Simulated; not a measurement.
In doubt: masses and optical values from hybrid runs of this build are listed as unsure (in some of the runs), which bears on the screening that GW takes from such a start.

The crystal is ZrSe2 (P-3m1).

```yaml
crystal:
  lattice:
    - [3.76600, 0.00000, 0.00000]
    - [-1.88300, 3.26145, 0.00000]
    - [0.00000, 0.00000, 6.15000]
  atoms:
    - { symbol: Zr, position: [0.00000, 0.00000, 0.00000] }
    - { symbol: Se, position: [0.66667, 0.33333, 0.74195] }
    - { symbol: Se, position: [0.33333, 0.66667, 0.25805] }
```

Geometry: measured lattice cell, ions relaxed with PBE; the structure entry is the Materials Project's. The runs that relaxed it are not among those shown.

Gaps computed with an electronic-structure code without a self-energy: HSE06 0.85 eV, PBE0 1.51 eV and LDA 0.13 eV.

**Question.** Estimate the G0W0@HSE06 gap with 6×6×4 mesh, 225 empty bands, screening to 120 eV, PAW set soft_1 files.

About 1.07 eV: on its mesh the run moves the gap from 0.84 eV by +0.23 eV. Among the scalar-relativistic levels given, HSE06 is nearest (−0.22 eV). Bands and cutoff are finite, so the gap is not at the basis limit. The miss can reach some tenths of an eV and take either sign; the mesh is an error of its own. The 6×6×4 mesh is coarse for this cell (its supercell is 23 Å along the shortest edge). The RPA ε∞ on it, from the HSE06 start, is 5.75 and 12.28; such meshes misread the long-range screening, most where the gap is narrow. The many-body steps are scalar-relativistic: spin-orbit coupling is not in them.

Measured cost of this study's runs, whether or not they are used above (ZrSe2, 3 atoms, cutoff 420 eV), all on 1 × NVIDIA H100 80GB HBM3 (shared by up to 6 runs) with 3 threads of AMD EPYC 7R13 (Zen 3), shared host:

| run | level | k-mesh | empty bands | screening cutoff | frequencies | wall time |
| --- | --- | --- | --- | --- | --- | --- |
| SCF and bands | HSE06 | 6×6×2 | – | – | – | 18 s |
| G0W0 | HSE06 | 6×6×4 | 225 | 120 eV | contour deformation | 97 s |
| SCF and bands | PBE0 | 6×6×2 | – | – | – | 23 s |
| SCF and bands | LDA | 12×12×4 | – | – | – | 7.9 s |

[Paths, hosts, dates, memory and timing lines, banners, echoed tables and standing remarks are left out of the program output.]

[Logs are printed without paths, hosts, clocks, repeated set-up lines and the standing remarks that a program may print on its own settings, such as how far it seeks lower states.]

[Runs of the session that timed out or met a known fault of the program may be left out.]

[Cells called generated may have been cut or substituted from an entry of the Crystallography Open Database or the Materials Project.]

[Hosts, paths, dates, database ids (printed as entryN), source tags and the programs' standing remarks are cut or masked in the printed files.]
